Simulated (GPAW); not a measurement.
# Quasiparticle renormalisation factor Z of KMgF₃ near the gap, from valence density and ε∞

## Why I want this number

A G₀W₀ run on cubic KMgF₃ gives me a renormalisation factor at each band edge. Z multiplies the whole self-energy correction to a band energy, and it is the share of a photoemission line that stays in the main peak. Before I use the run's values, I want to know what size of Z the electron density and the dielectric constant alone imply.

Near a band energy the Green function is $1/[E-\varepsilon-\Sigma(E)]$. Expanding $\Sigma$ to first order about the pole gives the residue

$$Z=\frac{1}{1-\Sigma'},\qquad \Sigma'=\frac{d\Sigma}{dE}.$$

Bare exchange does not depend on energy, so only the correlation part $\Sigma^c$ matters.

## One pole for each wavenumber

I neglect local fields, so that the screening depends on a single $q$, and I put all excitations at that $q$ into one pole:

$$\varepsilon^{-1}(q,\omega)-1=\frac{\omega_p^2}{\omega^2-\tilde\omega_q^2}.$$

The numerator gives the correct free-electron response at high frequency. The static limit fixes the pole:

$$\tilde\omega_q=\frac{\omega_p}{\sqrt{1-1/\varepsilon(q)}}.$$

In partial fractions, with energies in place of frequencies,

$$\varepsilon^{-1}-1=A_q\left[\frac{1}{\hbar\omega-\hbar\tilde\omega_q+i\eta}-\frac{1}{\hbar\omega+\hbar\tilde\omega_q-i\eta}\right],\qquad A_q=\left(1-\frac1\varepsilon\right)\frac{\hbar\tilde\omega_q}{2}.$$

## The self-energy and its slope

With $M_n(q)$ the matrix element of $e^{i\mathbf q\cdot\mathbf r}$ between my state and state $n$, and $v(q)=4\pi(e^2/4\pi\varepsilon_0)/q^2$,

$$\Sigma^c(E)=\sum_n\int\!\frac{d^3q}{(2\pi)^3}\,v(q)|M_n|^2\,\frac{i}{2\pi}\int\! dx\,\frac{\varepsilon^{-1}(q,x/\hbar)-1}{E+x-\varepsilon_n\pm i\eta},$$

with the upper sign for empty states and the lower for filled ones. The integrand falls as $x^{-3}$, so I may close the contour on either side. For an empty state I close above, where only $x=-\hbar\tilde\omega_q$ lies. For a filled state I close below, where only $x=+\hbar\tilde\omega_q$ lies. The inner integral, with its prefactor, becomes

$$\frac{A_q}{E-\varepsilon_n-\hbar\tilde\omega_q}\ \text{(empty)},\qquad \frac{A_q}{E-\varepsilon_n+\hbar\tilde\omega_q}\ \text{(filled)}.$$

Both have a negative slope. At a band edge every filled state lies at or below $E$ and every empty one at or above it, so both slopes have the form $-A_q/(\hbar\tilde\omega_q+|\varepsilon_n-E|)^2$.

To avoid the sum over bands I replace $|\varepsilon_n-E|$ by the free recoil $T_q=\hbar^2q^2/2m_0$. Closure then gives $\sum_n|M_n|^2=1$. The angular integral supplies $4\pi q^2$, which cancels the $q^{-2}$ of $v$:

$$-\Sigma'=\frac{2}{\pi}\frac{e^2}{4\pi\varepsilon_0}\int_0^\infty f(q)\,dq,\qquad f=\left(1-\frac1\varepsilon\right)\frac{\hbar\tilde\omega_q}{2(\hbar\tilde\omega_q+T_q)^2}.$$

## The static screening

I interpolate between three limits:

$$\varepsilon(q)=1+\left[\frac{1}{\varepsilon_\infty-1}+\frac{q^2}{q_{TF}^2}+\left(\frac{T_q}{\hbar\omega_p}\right)^2\right]^{-1}.$$

The first term returns $\varepsilon_\infty$ at $q=0$, and the second is Thomas-Fermi screening. The third makes $\hbar\tilde\omega_q\to T_q$ at large $q$, as it must for a nearly free electron.

For the Thomas-Fermi term, $q_{TF}^2=4\pi(e^2/4\pi\varepsilon_0)\,dn/d\mu$. With $dn/d\mu=3n/2E_F$, $n=k_F^3/3\pi^2$ and $E_F=\hbar^2k_F^2/2m_0$, this is $4k_F/\pi a_B$.

## Numbers

| quantity | symbol | value | unit | origin |
| --- | --- | --- | --- | --- |
| volume of the cell | $V$ | 63.33 | Å³ | from the cell |
| valence electrons in the cell: 1 K × 1 + 1 Mg × 2 + 3 F × 7 | $N$ | 24 | – | counted from the periodic table |
| origin of the cell | $\text{cell}$ | measured (diffraction) | – | structure |
| k-point mesh of the calculation | $\mathbf{k}$ | 4×4×4 | – | setting of the run |
| electronic dielectric constant with local fields from a separate response run (8×8×8 mesh), mean | $\varepsilon_\infty$ | 1.948 | – | computed [1] |
| Kohn-Sham gap on the mesh | $E_g$ | 7.326 | eV | computed [2] |
| frequency treatment of the reference | $\omega$ | full frequency, Hilbert transform | – | setting of the run |

[1] Computed: GPAW 26.7.0, DFT, PBE, plane-wave PAW (GPAW data sets), scalar-relativistic, linear-response TDDFT, optical limit.

[2] Computed: GPAW 26.7.0, G0W0 on PBE, plane waves, PAW.

Constants: $\hbar^2/2m_0$ = 3.81 eV Å²; $e^2/4\pi\varepsilon_0$ = 14.4 eV Å; $a_B$ = 0.52918 Å.

The cell is a measured one; starting structures of one or more of the runs came from the Crystallography Open Database. The Kohn-Sham gap does not enter the estimate.

$$n=\frac NV=\frac{24}{63.33\ \text{Å}^3}=0.3790\ \text{Å}^{-3}$$

$$\hbar\omega_p=\sqrt{8\pi n\,\frac{e^2}{4\pi\varepsilon_0}\,\frac{\hbar^2}{2m_0}}=\sqrt{8\pi\times0.3790\times14.4\times3.81}\ \text{eV}=22.86\ \text{eV}$$

$$q_{TF}=\sqrt{\frac{4(3\pi^2n)^{1/3}}{\pi a_B}}=\sqrt{\frac{4(3\pi^2\times0.3790)^{1/3}}{\pi\times0.52918}}\ \text{Å}^{-1}=2.321\ \text{Å}^{-1}$$

I take the integral by the midpoint rule with intervals of 0.5 Å⁻¹. At $q=0.75$ Å⁻¹, for example, where $T_q=2.14$ eV:

$$\varepsilon=1+\left[\frac{1}{1.948-1}+\frac{0.75^2}{2.321^2}+\left(\frac{2.14}{22.86}\right)^2\right]^{-1},\qquad \frac1\varepsilon=0.539$$

$$\hbar\tilde\omega_q=\frac{22.86}{\sqrt{1-0.539}}\ \text{eV}=33.7\ \text{eV}$$

$$f=\frac{(1-0.539)\times33.7}{2(33.7+2.14)^2}\ \text{eV}^{-1}=0.00605\ \text{eV}^{-1}$$

model screening and integrand at the centres of intervals of 0.5 1/Å (from the model's formulas):

| q (1/Å) | 1/ε | ħω̃ (eV) | recoil (eV) | integrand (1/eV) |
| --- | --- | --- | --- | --- |
| 0.25 | 0.516 | 32.9 | 0.238 | 0.00726 |
| 0.75 | 0.539 | 33.7 | 2.14 | 0.00605 |
| 1.25 | 0.586 | 35.5 | 5.95 | 0.00427 |
| 1.75 | 0.653 | 38.8 | 11.7 | 0.00264 |
| 2.25 | 0.730 | 44.0 | 19.3 | 0.00148 |
| 2.75 | 0.802 | 51.4 | 28.8 | 7.91×10⁻⁴ |
| 3.25 | 0.859 | 60.9 | 40.2 | 4.20×10⁻⁴ |
| 3.75 | 0.902 | 73.0 | 53.6 | 2.23×10⁻⁴ |
| 4.25 | 0.931 | 87.0 | 68.8 | 1.24×10⁻⁴ |

The last column adds up to 0.0233 eV⁻¹. At large $q$ the integrand tends to $(\hbar\omega_p)^2/8T_q^3$, which falls as $q^{-6}$, so the part I cut off is below one per cent.

$$-\Sigma'=\frac{2\times14.4}{\pi}\times0.0233\times0.5=0.107$$

$$Z=\frac{1}{1+0.107}=0.903$$

In this model, the same pole at long wavelength places the plasmon satellite below a valence peak by

$$\hbar\tilde\omega_0=\frac{22.86}{\sqrt{1-1/1.948}}\ \text{eV}=32.8\ \text{eV}.$$

## Against the full-frequency G₀W₀ run

| quantity | estimate | reference | unit | estimate less reference |
| --- | --- | --- | --- | --- |
| Z, against G₀W₀ at the valence-band top | 0.903 | 0.820 (a) | – | +0.0830 (+10.1 %) |
| Z, against the conduction-band bottom | 0.903 | 0.890 (a) | – | +0.013 (+1.5 %) |
| slope, against the mean of the two edges | 0.107 | 0.171 (a) | – | −0.0640 (−37 %) |

(a) Full calculation, as in [2].

The reference is itself a calculation, G₀W₀ on PBE. My single value lies close to its conduction edge and clearly above its valence edge. In terms of the weight lost from the main peak, $1-Z$, I have roughly 0.10, against about 0.11 at the conduction edge and 0.18 at the valence edge.

**Recoil is not enough.** Setting $|\varepsilon_n-E|$ to zero gives the largest slope this screening allows. It multiplies each table entry by $(1+T_q/\hbar\tilde\omega_q)^2$ and raises the sum by a little over a third. The mean reference slope, taken from $1/Z-1$ at each edge, is 1.60 times mine, so the screening model itself must be at fault.

**The single pole errs in a known direction.** Suppose the excitations at one $q$ are spread over energies $\omega_j$, and weight each by its share of $1-1/\varepsilon$. The high-frequency limit fixes the mean of $\omega_j^2$ at $\tilde\omega_q^2$. Without recoil the slope goes as the mean of $1/\omega_j$, which is never less than $1/\tilde\omega_q$. One pole therefore gives the smallest slope, at least where recoil is small. The spread here is wide: the Kohn-Sham gap is 7.326 eV, far below the pole.

**The difference between the edges is outside the model.** A homogeneous medium has one Z, while the reference values differ by 0.070. The valence top is made of fluorine 2p states, which sit on the ions that carry most of the polarisable charge; the conduction bottom is more spread out. This argues for a larger slope at the valence edge, but I have not separated its size from that of the pole spread. The near hit at the conduction edge is then probably a cancellation: one pole gives too little slope, and a uniform medium couples that state too strongly.

The full calculation treats potassium's shallow 3p electrons as valence, but counting them here would not mend the model. At fixed $\varepsilon_\infty$ a larger $n$ raises the pole and lowers the integrand at small $q$, where three quarters of the sum lies.

## What I can use it for

The density and $\varepsilon_\infty$ put Z at about 0.9. That supports the size of the run's values, but it cannot replace the one at the valence edge.

In the linearised quasiparticle equation the band shift is proportional to Z. The full calculation lowers the valence top by roughly 2.3 eV, so the ten per cent excess there means an error of about 0.2 eV. A first placing of the band edges can bear that; a band offset wanted to 0.1 eV cannot.

For a photoemission scan, the satellite energy is only a rough guide to how far below the valence peak to extend the range. The pole is a root mean square over a wide spread of excitations, so the strongest loss may lie well away from it, and the scan needs a generous margin. I would not set the counting time from my $1-Z$, because at the valence edge it is only about half the reference value.

Wall times in the study that this comes from, which may hold more runs than are used here (GPAW, PBE, KMgF3, 5 atoms), on shared hosts:

| run | k-mesh | cutoff | bands | screening cutoff | frequencies | local-field cutoff | hardware | wall time |
| --- | --- | --- | --- | --- | --- | --- | --- | --- |
| SCF | 6×6×6 | 600 eV | – | – | – | – | 4 MPI ranks of Arm Neoverse V1 | 13 s |
| states at fixed density | 4×4×4 | 600 eV | 301 | – | – | – | 4 MPI ranks of Arm Neoverse V1 | 40 s |
| G0W0 | 4×4×4 | 600 eV | 135 | 96 eV | full frequency | – | 4 MPI ranks of Arm Neoverse V1 | 96 s |
| SCF | 6×6×6 | 500 eV | – | – | – | – | 1 thread of Arm Neoverse V1 | 17 s |
| states at fixed density | 8×8×8 | 500 eV | – | – | – | – | 1 thread of Arm Neoverse V1 | 68 s |
| dielectric function | 8×8×8 | 500 eV | – | – | – | 60 eV | 1 thread of Arm Neoverse V1 | 13 s |

Each time is that of one step. Some steps read the files of earlier runs, which need not all be listed here.
